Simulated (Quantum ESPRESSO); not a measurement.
# Bands by layer and vacuum level of monolayer T-CdBr2, strain +2 %

Wanted: the bands by layer, the work function or ionisation potential, and valence spectra of monolayer T-CdBr2, strain +2 %. Spin–orbit coupling is left out of the bands unless a step names it.

Main program and level: Quantum ESPRESSO 7.5; DFT, PBEsol, plane waves, ultrasoft GBRV pseudopotentials, scalar-relativistic.

### 1. Starting point

The cell holds 3 atoms: 2 Br and 1 Cd. Its edges and angles: a = 4.029 Å, b = 4.029 Å, c = 18.112 Å, α = 90.0°, β = 90.0°, γ = 120.0°. It derives from CdBr2. How the cell was made: sheets cut from a layered crystal; 1 sheet; biaxial strain (%): 2. Regions: L1, 1 atom (1 Br); L2, 1 atom (1 Cd); L3, 1 atom (1 Br). Vacuum lies along c.

### 2. Relaxing the atoms

The cut or typed positions aren't at rest, and spectra shift with geometry, so the relaxation comes first. A dispersion term is on.

File relax.in:

```
&control
  calculation = 'relax'
  prefix = 'pes'
  outdir = './tmp'
  pseudo_dir = './pp'
  tprnfor = .true.
  nstep = 45
  forc_conv_thr = 0.00117
/
&system
  ibrav = 0
  nat = 3
  ntyp = 2
  ecutwfc = 40.0
  ecutrho = 200.0
  occupations = 'smearing'
  nbnd = 21
  smearing = 'fd'
  degauss = 0.00147
  vdw_corr = 'dft-d3'
  dftd3_version = 4
/
&electrons
  conv_thr = 1.8e-08
  mixing_beta = 0.3
  electron_maxstep = 120
  mixing_mode = 'local-TF'
/
&ions
/
ATOMIC_SPECIES
Br 79.9040 br_pbesol_v1.4.uspp.F.UPF
Cd 112.4140 cd_pbesol_v1.uspp.F.UPF
CELL_PARAMETERS angstrom
 4.029000000 0.000000000 0.000000000
 -2.014500000 3.489216352 0.000000000
 0.000000000 0.000000000 18.111666667
ATOMIC_POSITIONS crystal
Br 0.333333333 0.666666667 0.585902273
Cd 0.666666667 0.333333333 0.500000000
Br 0.000000000 0.000000000 0.414097727
K_POINTS automatic
6 6 1 0 0 0
```

Run with:

```bash
$ OMP_NUM_THREADS=1 mpirun -n 4 pw.x -nk 4 -in relax.in > relax.out
```

What it wrote:

```text
Program PWSCF v.7.5 starts

     This program is part of the open-source Quantum ESPRESSO suite
     for quantum simulation of materials; please cite
         "P. Giannozzi et al., J. Phys.:Condens. Matter 21 395502 (2009);
         "P. Giannozzi et al., J. Phys.:Condens. Matter 29 465901 (2017);
         "P. Giannozzi et al., J. Chem. Phys. 152 154105 (2020);
          URL
     in publications or presentations arising from this work. More details at

     Parallel version (MPI & OpenMP), running on       4 processor cores
     Number of MPI processes:                 4
     Threads/MPI process:                     1

     MPI processes distributed on     1 nodes
     65531 MiB available memory on the printing compute node when the environment starts

     Current dimensions of program PWSCF are:
     Max number of different atomic species (ntypx) = 10
     Max number of k-points (npk) =  40000
     Max angular momentum in pseudopotentials (lmaxx) =  4
     Message from routine setup:
     using ibrav=0 with symmetry is DISCOURAGED, use correct ibrav instead

     K-points division:     npool     =       4
     Subspace diagonalization in iterative solution of the eigenvalue problem:
     a serial algorithm will be used

     G-vector sticks info
     --------------------
     sticks:   dense  smooth     PW     G-vecs:    dense   smooth      PW
     Sum         805     649    199                82103    58793    9429

     Using Slab Decomposition

     bravais-lattice index     =            0
     lattice parameter (alat)  =       7.6137  a.u.
     unit-cell volume          =    1718.2256 (a.u.)^3
     number of atoms/cell      =            3
     number of atomic types    =            2
     number of electrons       =        26.00
     number of Kohn-Sham states=           21
     kinetic-energy cutoff     =      40.0000  Ry
     charge density cutoff     =     200.0000  Ry
     scf convergence threshold =      1.8E-08
     mixing beta               =       0.3000
     number of iterations used =            8  local-TF  mixing
     energy convergence thresh.=      1.0E-04
     force convergence thresh. =      1.2E-03
     Exchange-correlation= SLA  PW   PSX  PSC
                           (   1   4  10   8   0   0   0)
     nstep                     =           45

     celldm(1)=   7.613707  celldm(2)=   0.000000  celldm(3)=   0.000000
     celldm(4)=   0.000000  celldm(5)=   0.000000  celldm(6)=   0.000000

     crystal axes: (cart. coord. in units of alat)
               a(1) = (   1.000000   0.000000   0.000000 )
               a(2) = (  -0.500000   0.866025   0.000000 )
               a(3) = (   0.000000   0.000000   4.495326 )

     reciprocal axes: (cart. coord. in units 2 pi/alat)
               b(1) = (  1.000000  0.577350 -0.000000 )
               b(2) = (  0.000000  1.154701  0.000000 )
               b(3) = (  0.000000 -0.000000  0.222453 )

     PseudoPot. # 1 for Br read from file:
     ./pp/br_pbesol_v1.4.uspp.F.UPF
     Pseudo is Ultrasoft + core correction, Zval =  7.0
     Generated by new atomic code, or converted to UPF format
     Using radial grid of  879 points,  6 beta functions with:
                l(1) =   0
                l(2) =   0
                l(3) =   1
                l(4) =   1
                l(5) =   2
                l(6) =   2
     Q(r) pseudized with  8 coefficients,  rinner =    1.200   1.200   1.200
                                                       1.200   1.200

     PseudoPot. # 2 for Cd read from file:
     ./pp/cd_pbesol_v1.uspp.F.UPF
     Pseudo is Ultrasoft + core correction, Zval = 12.0
     Generated by new atomic code, or converted to UPF format
     Using radial grid of  889 points,  6 beta functions with:
                l(1) =   0
                l(2) =   0
                l(3) =   1
                l(4) =   1
                l(5) =   2
                l(6) =   2
     Q(r) pseudized with  6 coefficients,  rinner =    1.000   1.000   1.000
                                                       1.000   1.000

     atomic species   valence    mass     pseudopotential
     Br                7.00    79.90400     Br( 1.00)
     Cd               12.00   112.41400     Cd( 1.00)

     12 Sym. Ops., with inversion, found ( 6 have fractional translation)

   Cartesian axes

     site n.     atom                  positions (alat units)
         1        Br     tau(   1) = (  -0.0000000   0.5773503   2.6338215  )
         2        Cd     tau(   2) = (   0.5000000   0.2886751   2.2476628  )
         3        Br     tau(   3) = (   0.0000000   0.0000000   1.8615041  )

     --------------------------------------------
     DFT-D3 Dispersion Correction (3-body terms):
     --------------------------------------------
       Reference C6 values for interpolation:

         atom   Coordination number   C6
         Br         0.000           334.26
         Br         0.997           338.48
         Cd         0.000           936.38
         Cd         1.954           526.90

       Values used:

         atom   Coordination number  R0_AB[au]  C6      C8
         Br         2.886            3.181    338.47  21401.43
         Cd         5.645            3.271    526.90  49267.81
         Br         2.886            3.181    338.47  21401.43

         Molecular C6 ( Ry / a.u.^6 ) =      3557.67

     number of k points=     7  Fermi-Dirac smearing, width (Ry)=  0.0015
                       cart. coord. in units 2pi/alat
        k(    1) = (   0.0000000   0.0000000   0.0000000), wk =   0.0555556
        k(    2) = (   0.0000000   0.1924501   0.0000000), wk =   0.3333333
        k(    3) = (   0.0000000   0.3849002   0.0000000), wk =   0.3333333
        k(    4) = (   0.0000000  -0.5773503   0.0000000), wk =   0.1666667
        k(    5) = (   0.1666667   0.2886751   0.0000000), wk =   0.3333333
        k(    6) = (   0.1666667   0.4811252   0.0000000), wk =   0.6666667
        k(    7) = (   0.3333333   0.5773503   0.0000000), wk =   0.1111111

     Dense  grid:    82103 G-vectors     FFT dimensions: (  36,  36, 160)

     Smooth grid:    58793 G-vectors     FFT dimensions: (  36,  36, 144)

     Estimated max dynamical RAM per process >     126.22 MB

     Estimated total dynamical RAM >     444.75 MB

     Initial potential from superposition of free atoms

     starting charge      25.4999, renormalised to      26.0000

     negative rho (up, down):  2.151E-02 0.000E+00
     Starting wfcs are   17 randomized atomic wfcs +    4 random wfcs

     total cpu time spent up to now is        4.9 secs

     per-process dynamical memory:    64.9 Mb

[...]
Forces acting on atoms (cartesian axes, Ry/au):

     atom    1 type  1   force =     0.00000000   -0.00000000   -0.00217968
     atom    2 type  2   force =     0.00000000    0.00000000    0.00000000
     atom    3 type  1   force =     0.00000000    0.00000000    0.00217968

     Total force =     0.003083     Total SCF correction =     0.000028
     Energy error            =      1.1E-04 Ry
     Gradient error          =      2.2E-03 Ry/Bohr

     number of scf cycles    =   5
     number of bfgs steps    =   4

     energy             old  =    -195.7284006426 Ry
     energy             new  =    -195.7285057936 Ry

     CASE: energy            _new < energy            _old

     new trust radius        =       0.0195749884 bohr
     new conv_thr            =       0.0000000002 Ry

ATOMIC_POSITIONS (crystal)
Br               0.3333333330        0.6666666670        0.5840923807
Cd               0.6666666670        0.3333333330        0.5000000000
Br               0.0000000000        0.0000000000        0.4159076193

     XML data file
     NEW-OLD atomic charge density approx. for the potential

[...]
per-process dynamical memory:    68.9 Mb

     Self-consistent Calculation

[...]
Threshold (ethr) on eigenvalues was too large:
     Diagonalizing with lowered threshold

[...]
total energy              =    -195.72854799 Ry
[...]
iteration #  4     ecut=    40.00 Ry     beta= 0.30
     Davidson diagonalization with overlap
     ethr =  7.24E-10,  avg # of iterations =  5.9

[...]
total cpu time spent up to now is      253.7 secs

     total energy              =    -195.72854812 Ry
     estimated scf accuracy    <       0.00000003 Ry

     iteration #  5     ecut=    40.00 Ry     beta= 0.30
     Davidson diagonalization with overlap
     ethr =  1.31E-10,  avg # of iterations =  3.9

     negative rho (up, down):  2.135E-02 0.000E+00

     total cpu time spent up to now is      258.2 secs

     total energy              =    -195.72854814 Ry
     estimated scf accuracy    <       0.00000001 Ry

     iteration #  6     ecut=    40.00 Ry     beta= 0.30
     Davidson diagonalization with overlap
     ethr =  4.91E-11,  avg # of iterations =  3.7

     negative rho (up, down):  2.136E-02 0.000E+00

     total cpu time spent up to now is      262.5 secs

     total energy              =    -195.72854813 Ry
     estimated scf accuracy    <          5.8E-09 Ry

     iteration #  7     ecut=    40.00 Ry     beta= 0.30
     Davidson diagonalization with overlap
     ethr =  2.22E-11,  avg # of iterations =  3.9

     negative rho (up, down):  2.136E-02 0.000E+00

     total cpu time spent up to now is      266.6 secs

     total energy              =    -195.72854812 Ry
     estimated scf accuracy    <          4.3E-09 Ry

     iteration #  8     ecut=    40.00 Ry     beta= 0.30
     Davidson diagonalization with overlap
     ethr =  1.66E-11,  avg # of iterations =  1.7

     negative rho (up, down):  2.137E-02 0.000E+00

     total cpu time spent up to now is      270.2 secs

     total energy              =    -195.72854810 Ry
     estimated scf accuracy    <          1.7E-09 Ry

     iteration #  9     ecut=    40.00 Ry     beta= 0.30
     Davidson diagonalization with overlap
     ethr =  6.59E-12,  avg # of iterations =  5.0

     negative rho (up, down):  2.137E-02 0.000E+00

     total cpu time spent up to now is      273.7 secs

     total energy              =    -195.72854810 Ry
     estimated scf accuracy    <          6.1E-10 Ry

     iteration # 10     ecut=    40.00 Ry     beta= 0.30
     Davidson diagonalization with overlap
     ethr =  2.35E-12,  avg # of iterations =  3.6

     negative rho (up, down):  2.137E-02 0.000E+00

     total cpu time spent up to now is      278.0 secs

     total energy              =    -195.72854810 Ry
     estimated scf accuracy    <          3.2E-10 Ry

     iteration # 11     ecut=    40.00 Ry     beta= 0.30
     Davidson diagonalization with overlap
     ethr =  1.25E-12,  avg # of iterations =  2.9

     negative rho (up, down):  2.137E-02 0.000E+00

     total cpu time spent up to now is      280.5 secs

     End of self-consistent calculation

          k = 0.0000 0.0000 0.0000 (  7335 PWs)   bands (ev):

[...]
3.2935   4.1817   4.3035   4.3035   5.2553

          k = 0.0000 0.1925 0.0000 (  7361 PWs)   bands (ev):

[...]
3.5606   3.7449   4.7038   4.7314   5.3890

          k = 0.0000 0.3849 0.0000 (  7331 PWs)   bands (ev):

[...]
4.2747   4.8475   5.0838   5.1592   5.4134

          k = 0.0000-0.5774 0.0000 (  7346 PWs)   bands (ev):

   -16.8402 -16.8395 -10.4293 -10.3627 -10.1925 -10.0871 -10.0506  -7.1945
    -6.4047  -5.0956  -4.9844  -3.8983  -3.7663   0.1414   2.4357   4.4754
     4.6140   5.0657   5.8642   5.8952   6.1302

          k = 0.1667 0.2887 0.0000 (  7365 PWs)   bands (ev):

   -17.0638 -16.8086 -10.4287 -10.3380 -10.2389 -10.2097 -10.1507  -6.8767
    -5.4513  -5.2433  -4.4608  -4.0684  -3.9072   0.6950   3.1461   3.2835
     4.1017   4.2212   5.0116   5.1574   5.4176

          k = 0.1667 0.4811 0.0000 (  7330 PWs)   bands (ev):

   -16.8782 -16.8024 -10.3908 -10.3061 -10.1950 -10.1413 -10.1003  -7.1199
    -6.1231  -5.4649  -4.9980  -4.0846  -3.8560   0.5897   3.1790   4.1817
     4.8535   4.9420   5.3962   5.8177   6.0539

          k = 0.3333 0.5774 0.0000 (  7314 PWs)   bands (ev):

   -16.8074 -16.8074 -10.2876 -10.2876 -10.1706 -10.1706 -10.1445  -7.1284
    -5.8576  -5.8576  -5.4858  -4.0188  -4.0188   0.8190   3.9579   3.9579
     5.2743   5.5566   5.9804   5.9804   6.3442

     the Fermi energy is    -2.4820 ev

!    total energy              =    -195.72854809 Ry
     estimated scf accuracy    <          8.7E-11 Ry
     smearing contrib. (-TS)   =       0.00000000 Ry
     internal energy E=F+TS    =    -195.72854809 Ry

     The total energy is F=E-TS. E is the sum of the following terms:
     one-electron contribution =    -597.10663817 Ry
     hartree contribution      =     308.38002154 Ry
     xc contribution           =     -78.40254786 Ry
     ewald contribution        =     171.43487171 Ry
     DFT-D3 Dispersion         =      -0.03425532 Ry

     convergence has been achieved in  11 iterations

     negative rho (up, down):  2.137E-02 0.000E+00

     Forces acting on atoms (cartesian axes, Ry/au):

     atom    1 type  1   force =    -0.00000000    0.00000000    0.00002999
     atom    2 type  2   force =     0.00000000    0.00000000    0.00000000
     atom    3 type  1   force =     0.00000000   -0.00000000   -0.00002999

     Total force =     0.000042     Total SCF correction =     0.000027
     SCF correction compared to forces is large: reduce conv_thr to get better values
     Energy error            =      4.2E-05 Ry
     Gradient error          =      3.0E-05 Ry/Bohr

     bfgs converged in   6 scf cycles and   5 bfgs steps
     (criteria: energy <  1.0E-04 Ry, force <  1.2E-03 Ry/Bohr)

     End of BFGS Geometry Optimization

     Final energy             =    -195.7285480949 Ry

     File ./tmp/pes.bfgs deleted, as requested
Begin final coordinates

ATOMIC_POSITIONS (crystal)
Br               0.3333333330        0.6666666670        0.5840923807
Cd               0.6666666670        0.3333333330        0.5000000000
Br               0.0000000000        0.0000000000        0.4159076193
End final coordinates

     XML data file, charge density, pseudopotentials, collected wavefunctions

     Called by init_run:

     Called by electrons:

     Called by c_bands:

     Called by *egterg:

     Called by h_psi:
                                        0.00s GPU  (     676 calls)

     General routines

     Parallel routines

=------------------------------------------------------------------------------=
   JOB DONE.
=------------------------------------------------------------------------------=
```

Wall time 4.7 min (4 MPI ranks of Intel Xeon at 2.50GHz (Skylake/Cascade Lake), shared host).

Step by step:

| step | energy less that of the first step (eV) | largest force (eV/Å) |
| --- | --- | --- |
| 1 | 0.0000 | 0.1750 |
| 2 | -0.0012 | 0.1568 |
| 3 | -0.0024 | 0.1359 |
| 4 | -0.0038 | 0.1043 |
| 5 | -0.0052 | 0.0560 |
| 6 | -0.0058 | 0.0008 |

The atoms that moved most (Å):

| atom | dx | dy | dz | length |
| --- | --- | --- | --- | --- |
| Br1 | 0.000 | 0.000 | -0.033 | 0.033 |
| Br3 | 0.000 | 0.000 | 0.033 | 0.033 |

The relaxed structure:

```xyz
3
Lattice="4.0290 0.0000 0.0000 -2.0145 3.4892 0.0000 0.0000 0.0000 18.1117" Properties=species:S:1:pos:R:3
Br    0.0000    2.3261   10.5789
Cd    2.0145    1.1631    9.0558
Br    0.0000    0.0000    7.5328
```

Numbers from this step:

```
free energy       : -2663.0226 eV
Fermi energy      : -2.482 eV
gap on the k-mesh : 3.281 eV
```

The relaxation ends 1.9 meV an atom lower, with a largest force of 7.7e-4 eV/Å.

(Continued in part 2 of 3.)

[Logs are printed without paths, hosts, clocks, repeated set-up lines and the standing remarks that a program may print on its own settings, such as how far it seeks lower states.]

[Hosts, paths, dates, database ids (printed as entryN), source tags and the programs' standing remarks are cut or masked in the printed files.]

[Maps of the electrostatic potential energy from the unnamed code leave out the sawtooth potential of an applied field or a dipole correction, so their vacuum need not be flat; work functions include it.]
